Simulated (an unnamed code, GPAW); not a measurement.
## Accuracy in the optics of PtSe2 (model structure)

Settings are changed, step by step, from a base run on PtSe2 (model structure). The structure is a model built here, which may or may not match a known phase. The cell is first relaxed with the unnamed code.

Method: DFT, PBE, plane-wave PAW (GPAW data sets), scalar-relativistic, RPA, optical limit, in GPAW 26.7.0.

Report form: the programs' logs are mostly left out.

## (1) Starting point

The cell holds 3 atoms: 1 Pt and 2 Se. Its edges and angles: a = 3.695 Å, b = 3.695 Å, c = 28.592 Å, α = 90.0°, β = 90.0°, γ = 120.0°. All Te replaced by Se in a single layer of Te2Pt. Vacuum lies along c. The height across the vacuum is the one that the program set for its solve, not the one typed.

## (2) Relaxation

Spectra hang on bond lengths, so the cell is first brought to its minimum.

This step: DFT, PBE, plane-wave PAW, default files, scalar-relativistic, relaxation (unnamed code).

The input, input.yaml:

```yaml
crystal:
  lattice:
    - [3.6946504886, -2.9e-09, 0.0]
    - [-1.8473252418, 3.1996611827, 0.0]
    - [0.0, 0.0, 18.6005]
  atoms:
    - { symbol: Pt, position: [0.3333333333, 0.6666666667, 0.5] }
    - { symbol: Se, position: [0.0, 0.0, 0.56440672] }
    - { symbol: Se, position: [0.6666666667, 0.3333333333, 0.43559328] }
  periodic: [true, true, false]
kpoints:
  mp_grid: { grid: [7, 7, 1] }
scf:
  occupations: { method: fermi_dirac, width: 0.05 }
hamiltonian:
  xc: pbe
output:
  forces: true
  stress: true
  write_density: true
  write_potential: true
  elf: true
  volumetric_format: npy
relax:
  f_tol: 0.02
  max_steps: 50
  cell: {}
```

Started as:

```bash
$ dft run input.yaml --threads 1 --pin off --max-ram 4096MiB --backend cpu --events-out ev --progress --plain --runs-dir out
```

It took 24 s on 1 thread of Intel Xeon Platinum 8375C at 2.90GHz (Ice Lake), shared host; peak memory 0.6 GiB.

With the open boundary the program solves in a cell lengthened to 28.6 Å along the normal; volumes below are of that cell.

Relaxation path:

| step | energy less that of the first step (eV) | largest force component (eV/Å) | volume (Å³) |
| --- | --- | --- | --- |
| 1 | 0.0000 | 1.8225 | 338.00 |
| 2 | -0.1990 | 0.7770 | 343.36 |
| 3 | -0.2589 | 0.0974 | 347.66 |
| 4 | -0.2597 | 0.0045 | 347.91 |
| 5* | -0.2601 | 0.0043 | 347.91 |

Relaxation steps marked * repeat the geometry before them on a plane-wave basis chosen anew for their cell, so energy and pressure can jump there.

The run keeps the 12 symmetry operations that it works with, so distortions that break them were not tested.

| cell as run | before | after | change |
| --- | --- | --- | --- |
| a (Å) | 3.695 | 3.748 | +1.5 % |
| b (Å) | 3.695 | 3.748 | +1.5 % |

The atoms that moved most (Å, along periodic axes as changes of fractional coordinates times the final cell, across vacuum about the mean position):

| atom | dx | dy | dz | length |
| --- | --- | --- | --- | --- |
| Se2 | 0.000 | 0.000 | 0.109 | 0.109 |
| Se3 | 0.000 | 0.000 | -0.109 | 0.109 |

The relaxed structure:

```cif
data_structure
_symmetry_space_group_name_H-M 'P 1'
_symmetry_Int_Tables_number 1
_cell_length_a 3.7484
_cell_length_b 3.7484
_cell_length_c 28.5920
_cell_angle_alpha 90.000
_cell_angle_beta 90.000
_cell_angle_gamma 120.000
_cell_volume 347.91
loop_
_atom_site_label
_atom_site_type_symbol
_atom_site_fract_x
_atom_site_fract_y
_atom_site_fract_z
_atom_site_occupancy
Pt1 Pt 0.33333 0.66667 0.32527 1
Se2 Se 0.00000 0.00000 0.37100 1
Se3 Se 0.66667 0.33333 0.27955 1
```

The relaxation ends with a largest force component of 0.0043 eV/Å.

## (3) Ground state

The self-consistent density comes first; it also tells whether there is a gap, which decides the occupations and the need for a Drude term.

This step: DFT, PBE, plane-wave PAW (GPAW data sets), scalar-relativistic, ground state (GPAW 26.7.0).

The cell differs from the one that the last finished run ended in (c 28.592 → 18.601 Å).

The input, gs.py:

```python
from ase import Atoms
from ase.dft.bandgap import bandgap
from gpaw import GPAW, PW, FermiDirac

atoms = Atoms(['Pt', 'Se', 'Se'],
              cell=[[3.748426024034, -0.000000002893, 0.000000000000],
                    [-1.874213009511, 3.246232162467, 0.000000000000],
                    [0.000000000000, 0.000000000000, 18.600500000000]],
              scaled_positions=[[0.333333333333, 0.666666666667, 0.500000000000],
                                [0.000000000000, 0.000000000000, 0.570287143900],
                                [0.666666666667, 0.333333333333, 0.429712856100]],
              pbc=[True, True, False])
atoms.calc = GPAW(mode=PW(500), xc='PBE', kpts={'size': (7, 7, 1), 'gamma': True},
                  occupations=FermiDirac(0.05), maxiter=150, txt='gs.txt')
print('energy (eV)', atoms.get_potential_energy())
print('Fermi level (eV)', atoms.calc.get_fermi_level())
print('valence electrons', atoms.calc.get_number_of_electrons())
print('gap (eV)', bandgap(atoms.calc, output=None)[0])
print('direct gap (eV)', bandgap(atoms.calc, direct=True, output=None)[0])
atoms.calc.write('gs.gpw')
```

Started as:

```bash
$ OMP_NUM_THREADS=1 python gs.py
```

This step gave:

- energy: -14.57 eV
- Fermi energy: -1.491 eV
- gap on the k-mesh: 1.507 eV
- direct gap on the mesh: 1.678 eV
- electrons: 28

There is a gap, 1.51 eV on this mesh (points off the mesh can give less), so no carriers' term is needed.

## (4) Bands for the response

The response needs many more empty bands than the density does.

This step: DFT, PBE, plane-wave PAW (GPAW data sets), scalar-relativistic, bands at fixed density (GPAW 26.7.0).

The input, nscf.py:

```python
from ase.dft.bandgap import bandgap
from gpaw import GPAW, FermiDirac

calc = GPAW('gs.gpw').fixed_density(kpts={'size': (18, 18, 1), 'gamma': True}, nbands=58, convergence={'bands': 52},
                                    occupations=FermiDirac(0.001), txt='nscf.txt')
print('gap (eV)', bandgap(calc, output=None)[0])
print('direct gap (eV)', bandgap(calc, direct=True, output=None)[0])
print('top band over the Fermi level (eV)', min(calc.get_eigenvalues(kpt=k)[51] for k in range(len(calc.get_ibz_k_points()))) - calc.get_fermi_level())
calc.write('full.gpw', mode='all')
```

Started as:

```bash
$ OMP_NUM_THREADS=1 python nscf.py
```

Read-outs, printed or worked out from the files:

* gap on the k-mesh: 1.360 eV
* direct gap on the mesh: 1.484 eV

## (5) Dielectric function, RPA

Transitions between filled and empty bands, summed over the zone, give the optical response, so mesh, band count and broadening shape it.

The induced potential is part of this response.

This step: DFT, PBE, plane-wave PAW (GPAW data sets), scalar-relativistic, RPA, optical limit (GPAW 26.7.0).

The input, df.py:

```python
from gpaw.response.df import DielectricFunction

df = DielectricFunction('full.gpw', frequencies={'type': 'nonlinear', 'domega0': 0.03, 'omega2': 8},
                        ecut=30,
                        eta=0.15,
                        nbands=52,
                        truncation='2D',
                        txt='df.txt')
for direction in ['x', 'z']:
    df.get_polarizability(xc='RPA', direction=direction, filename=f'df_{direction}.csv')
```

Started as:

```bash
$ OMP_NUM_THREADS=1 python df.py
```

Read-outs, printed or worked out from the files:

| Quantity | Value |
| --- | --- |
| static polarisability along x | 7.239 Å |
| strongest absorbance peak | 6.406 eV |
| peak absorbance | 15.58 % |

Values under the direct gap are tails of Lorentzian lines. The absorbance of the free sheet, E ∥ x by photon energy; read off at these points:

| photon energy (eV) | absorbance of the free sheet, E ∥ x (%) |
| --- | --- |
| 0.00 | 0 |
| 0.50 | 0.0765 |
| 1.00 | 0.528 |
| 1.50 | 5.74 |
| 2.00 | 12.0 |
| 2.50 | 9.96 |
| 2.82 | 11.3 |
| 3.00 | 10.0 |
| 3.50 | 9.71 |
| 4.00 | 7.49 |
| 4.50 | 6.16 |
| 5.00 | 6.45 |
| 5.50 | 6.19 |
| 6.00 | 12.2 |
| 6.39 | 15.6 |
| 6.50 | 15.3 |
| 7.00 | 12.3 |
| 7.50 | 7.09 |
| 8.00 | 5.21 |
| 8.50 | 4.17 |
| 9.00 | 4.11 |
| 9.50 | 5.70 |
| 10.00 | 5.94 |
| 10.50 | 6.02 |
| 11.00 | 7.32 |
| 11.50 | 7.54 |
| 12.00 | 7.09 |
| 12.34 | 9.27 |
| 12.50 | 8.69 |
| 13.00 | 6.95 |
| 13.50 | 5.53 |
| 14.00 | 5.44 |
| 14.50 | 4.98 |

## (6) Broadening, 0.5 eV

The broadening is typed; it stands in for lifetimes and for the finite mesh, and it sets peak heights.

The input, df.py:

```python
from gpaw.response.df import DielectricFunction

df = DielectricFunction('full.gpw', frequencies={'type': 'nonlinear', 'domega0': 0.03, 'omega2': 8},
                        ecut=30,
                        eta=0.5,
                        nbands=52,
                        truncation='2D',
                        txt='df.txt')
for direction in ['x']:
    df.get_polarizability(xc='RPA', direction=direction, filename=f'df_{direction}.csv')
```

Started as:

```bash
$ OMP_NUM_THREADS=1 python df.py
```

Read-outs, printed or worked out from the files:

```
static polarisability along x : 6.943 Å
strongest absorbance peak     : 6.449 eV
peak absorbance               : 11.83 %
```

The runs together. Absorbance of the free sheet against photon energy; read off at these points:

| photon energy (eV) | base run (%) | broadening, 0.5 eV (%) |
| --- | --- | --- |
| 0.00 | 0 | 0 |
| 0.50 | 0.0765 | 0.218 |
| 1.00 | 0.528 | 1.24 |
| 1.50 | 5.74 | 4.56 |
| 2.00 | 12.0 | 8.12 |
| 2.50 | 9.96 | 8.84 |
| 2.82 | 11.3 | 9.13 |
| 3.00 | 10.0 | 9.07 |
| 3.50 | 9.71 | 8.67 |
| 4.00 | 7.49 | 7.84 |
| 4.50 | 6.16 | 7.02 |
| 5.00 | 6.45 | 7.02 |
| 5.50 | 6.19 | 7.92 |
| 6.00 | 12.2 | 10.5 |
| 6.39 | 15.6 | 11.8 |
| 6.50 | 15.3 | 11.8 |
| 7.00 | 12.3 | 10.5 |
| 7.50 | 7.09 | 8.06 |
| 8.00 | 5.21 | 6.29 |
| 8.50 | 4.17 | 5.37 |
| 9.00 | 4.11 | 5.21 |
| 9.50 | 5.70 | 5.67 |
| 10.00 | 5.94 | 6.04 |
| 10.50 | 6.02 | 6.38 |
| 11.00 | 7.32 | 6.93 |
| 11.50 | 7.54 | 7.15 |
| 12.00 | 7.09 | 7.29 |
| 12.34 | 9.27 | 7.60 |
| 12.42 | 9.13 | 7.60 |
| 12.50 | 8.69 | 7.56 |
| 13.00 | 6.95 | 6.83 |
| 13.50 | 5.53 | 6.02 |
| 14.00 | 5.44 | 5.61 |
| 14.50 | 4.98 | 5.29 |

The static polarisability goes from 7.24 to 6.94 Å and the strongest peak goes from 6.41 to 6.45 eV.

## (7) Local-field cutoff, 15 eV

The size of the dielectric matrix is changed.

The input, df.py:

```python
from gpaw.response.df import DielectricFunction

df = DielectricFunction('full.gpw', frequencies={'type': 'nonlinear', 'domega0': 0.03, 'omega2': 8},
                        ecut=15,
                        eta=0.15,
                        nbands=52,
                        truncation='2D',
                        txt='df.txt')
for direction in ['z']:
    df.get_polarizability(xc='RPA', direction=direction, filename=f'df_{direction}.csv')
```

Started as:

```bash
$ OMP_NUM_THREADS=1 python df.py
```

The local-field cutoff is low, so local fields may not be converged.

The Im polarisability per area has structure finer than the step of the table below, so its rows give means over 0.5 eV, whole bins alone (the curve runs from 0 to 15.0 eV). Peaks (eV: height): base run 3.81: 0.0649, 12.59: 0.272, 13.77: 0.268; local-field cutoff, 15 eV 3.76: 0.0663, 8.64: 0.148, 12.50: 0.248, 13.60: 0.244.

The runs together. Table of Im polarisability per area by photon energy; means over each step:

| photon energy (eV) | base run (Å) | local-field cutoff, 15 eV (Å) |
| --- | --- | --- |
| 0.5 | 9.2e-4 | 9.2e-4 |
| 1.0 | 0.00239 | 0.00239 |
| 1.5 | 0.00829 | 0.00831 |
| 2.0 | 0.0316 | 0.0318 |
| 2.5 | 0.0492 | 0.0492 |
| 3.0 | 0.0377 | 0.0383 |
| 3.5 | 0.0494 | 0.0522 |
| 4.0 | 0.0600 | 0.0601 |
| 4.5 | 0.0306 | 0.0293 |
| 5.0 | 0.0341 | 0.0337 |
| 5.5 | 0.0833 | 0.0809 |
| 6.0 | 0.106 | 0.102 |
| 6.5 | 0.106 | 0.100 |
| 7.0 | 0.113 | 0.110 |
| 7.5 | 0.131 | 0.134 |
| 8.0 | 0.121 | 0.122 |
| 8.5 | 0.128 | 0.135 |
| 9.0 | 0.143 | 0.120 |
| 9.5 | 0.132 | 0.0969 |
| 10.0 | 0.136 | 0.113 |
| 10.5 | 0.158 | 0.134 |
| 11.0 | 0.164 | 0.140 |
| 11.5 | 0.161 | 0.146 |
| 12.0 | 0.199 | 0.181 |
| 12.5 | 0.256 | 0.233 |
| 13.0 | 0.224 | 0.199 |
| 13.5 | 0.245 | 0.224 |
| 14.0 | 0.254 | 0.219 |
| 14.5 | 0.247 | 0.203 |

## (8) Another setting tried

In this try the input is made faulty on purpose, to show what that does.

The input, df.py:

```python
from gpaw.response.df import DielectricFunction

df = DielectricFunction('full.gpw', frequencies={'type': 'nonlinear', 'domega0': 0.03, 'omega2': 8},
                        ecut=30,
                        eta=0.005,
                        nbands=52,
                        truncation='2D',
                        txt='df.txt')
for direction in ['x']:
    df.get_polarizability(xc='RPA', direction=direction, filename=f'df_{direction}.csv')
```

Started as:

```bash
$ OMP_NUM_THREADS=1 python df.py
```

The run finished. A setting was moved off its sound value on purpose, so it serves as a test and not as the result.

The fault put into the input: a broadening far under the mesh's level spacing.

The cure is to go back to the base run's input.

The static polarisability goes from 7.24 to 7.27 Å. The lines are 0.005 eV wide here and 0.15 eV there, which moves peaks by itself.

The absorbance of the free sheet has structure finer than the step of the table below, so its rows give means over 0.5 eV, whole bins alone (the curve runs from 0 to 15.0 eV). Peaks (eV: height): sound run 2.02: 12.0, 2.82: 11.3, 6.39: 15.6, 12.34: 9.28; this run 1.77: 23.7, 2.02: 23.3, 2.10: 20.2, 6.07: 19.0, 6.33: 20.3, 6.55: 21.8, 7.04: 18.4.

The runs together. Absorbance of the free sheet against photon energy; means over each step:

| photon energy (eV) | sound run (%) | this run (%) |
| --- | --- | --- |
| 0.5 | 0.0887 | 0.00302 |
| 1.0 | 0.630 | 0.0228 |
| 1.5 | 6.00 | 6.07 |
| 2.0 | 11.4 | 13.3 |
| 2.5 | 9.94 | 9.30 |
| 3.0 | 10.2 | 11.1 |
| 3.5 | 9.32 | 8.88 |
| 4.0 | 7.76 | 7.82 |
| 4.5 | 6.20 | 5.55 |
| 5.0 | 6.31 | 5.98 |
| 5.5 | 6.75 | 5.08 |
| 6.0 | 12.2 | 13.0 |
| 6.5 | 14.5 | 16.2 |
| 7.0 | 11.6 | 12.1 |
| 7.5 | 7.30 | 6.42 |
| 8.0 | 5.22 | 4.69 |
| 8.5 | 4.23 | 3.52 |
| 9.0 | 4.23 | 3.56 |
| 9.5 | 5.52 | 5.74 |
| 10.0 | 5.89 | 5.77 |
| 10.5 | 6.17 | 5.76 |
| 11.0 | 7.29 | 7.67 |
| 11.5 | 7.38 | 7.47 |
| 12.0 | 7.33 | 6.76 |
| 12.5 | 8.59 | 9.62 |
| 13.0 | 6.96 | 7.02 |
| 13.5 | 5.64 | 5.19 |
| 14.0 | 5.41 | 5.35 |
| 14.5 | 4.99 | 4.83 |

## (9) Scissors of 1 eV

A scissors shift moves all empty bands up rigidly, as a cheap stand-in for the quasiparticle correction.

df.py, as its differences from that of step 8:

```diff
@@ -4,5 +4,6 @@
                         ecut=30,
-                        eta=0.005,
+                        eta=0.15,
                         nbands=52,
                         truncation='2D',
+                        eshift=1,
                         txt='df.txt')
```

Started as:

```bash
$ OMP_NUM_THREADS=1 python df.py
```

Numbers from this step:

```
static polarisability along x : 5.298 Å
strongest absorbance peak     : 7.404 eV
peak absorbance               : 17.64 %
```

The absorbance of the free sheet has structure finer than the step of the table below, so its rows give means over 0.5 eV, whole bins alone (the curve runs from 0 to 15.0 eV). Peaks (eV: height): base run 2.02: 12.0, 2.82: 11.3, 6.39: 15.6, 12.34: 9.28; scissors of 1 eV 2.82: 17.4, 3.81: 14.9, 7.38: 17.6, 13.34: 9.99.

The runs together. Absorbance of the free sheet against photon energy; means over each step:

| photon energy (eV) | base run (%) | scissors of 1 eV (%) |
| --- | --- | --- |
| 0.5 | 0.0887 | 0.0234 |
| 1.0 | 0.630 | 0.106 |
| 1.5 | 6.00 | 0.340 |
| 2.0 | 11.4 | 1.30 |
| 2.5 | 9.94 | 9.42 |
| 3.0 | 10.2 | 16.3 |
| 3.5 | 9.32 | 13.5 |
| 4.0 | 7.76 | 13.3 |
| 4.5 | 6.20 | 11.8 |
| 5.0 | 6.31 | 9.64 |
| 5.5 | 6.75 | 7.56 |
| 6.0 | 12.2 | 7.55 |
| 6.5 | 14.5 | 7.96 |
| 7.0 | 11.6 | 14.0 |
| 7.5 | 7.30 | 16.5 |
| 8.0 | 5.22 | 13.1 |
| 8.5 | 4.23 | 8.26 |
| 9.0 | 4.23 | 5.88 |
| 9.5 | 5.52 | 4.75 |
| 10.0 | 5.89 | 4.72 |
| 10.5 | 6.17 | 6.11 |
| 11.0 | 7.29 | 6.49 |
| 11.5 | 7.38 | 6.76 |
| 12.0 | 7.33 | 7.95 |
| 12.5 | 8.59 | 8.03 |
| 13.0 | 6.96 | 7.93 |
| 13.5 | 5.64 | 9.27 |
| 14.0 | 5.41 | 7.51 |
| 14.5 | 4.99 | 6.08 |

The static polarisability goes from 7.24 to 5.30 Å and the strongest peak goes from 6.41 to 7.40 eV.

## (10) Result

Missteps, static runs and runs along another axis are left out of this table.

The runs compared:

| no. | run | static polarisability along x (Å) | strongest absorbance peak (eV) |
| --- | --- | --- | --- |
| 1 | dielectric function, RPA | 7.239 | 6.406 |
| 2 | broadening, 0.5 eV | 6.943 | 6.449 |
| 3 | scissors of 1 eV | 5.298 | 7.404 |

## (11) Summary of results

| Quantity | Value |
| --- | --- |
| static polarisability along x | 7.24 Å |
| strongest absorbance peak | 6.41 eV |
| peak absorbance | 15.6 % |

The static polarisability, missteps apart, moves most in “scissors of 1 eV” (-27 %) and “broadening, 0.5 eV” (-4 %). In the base run the highest peak of the absorbance is 15.6 % of normally incident light, at 6.41 eV (E ∥ x, up to 15 eV). Across the runs of step 10 the static polarisability along x runs from 5.30 Å (scissors of 1 eV) to 7.24 Å (dielectric function, RPA). Excitons and phonon-assisted transitions are missing; PBE gaps are as a rule too small, which pulls the onset down and the polarisability up. Spin-orbit coupling is left out although heavy atoms are present. The sum runs over mesh points, so small or evenly spaced maxima can still be ripples of the mesh. GPAW gives the polarisability directly, with the Coulomb interaction cut off across the sheet. In this version of GPAW the matrix elements of the optical limit are incomplete, which can lower ε − 1 by up to a tenth where first-row anions or d states rule, and shift it by more in d metals.

[Machine, clock and banner lines and Python warnings are left out of the logs.]

[Logs are printed without paths, hosts, clocks, repeated set-up lines and the standing remarks that a program may print on its own settings, such as how far it seeks lower states.]

[Hosts, paths, dates, database ids (printed as entryN), source tags and the programs' standing remarks are cut or masked in the printed files.]
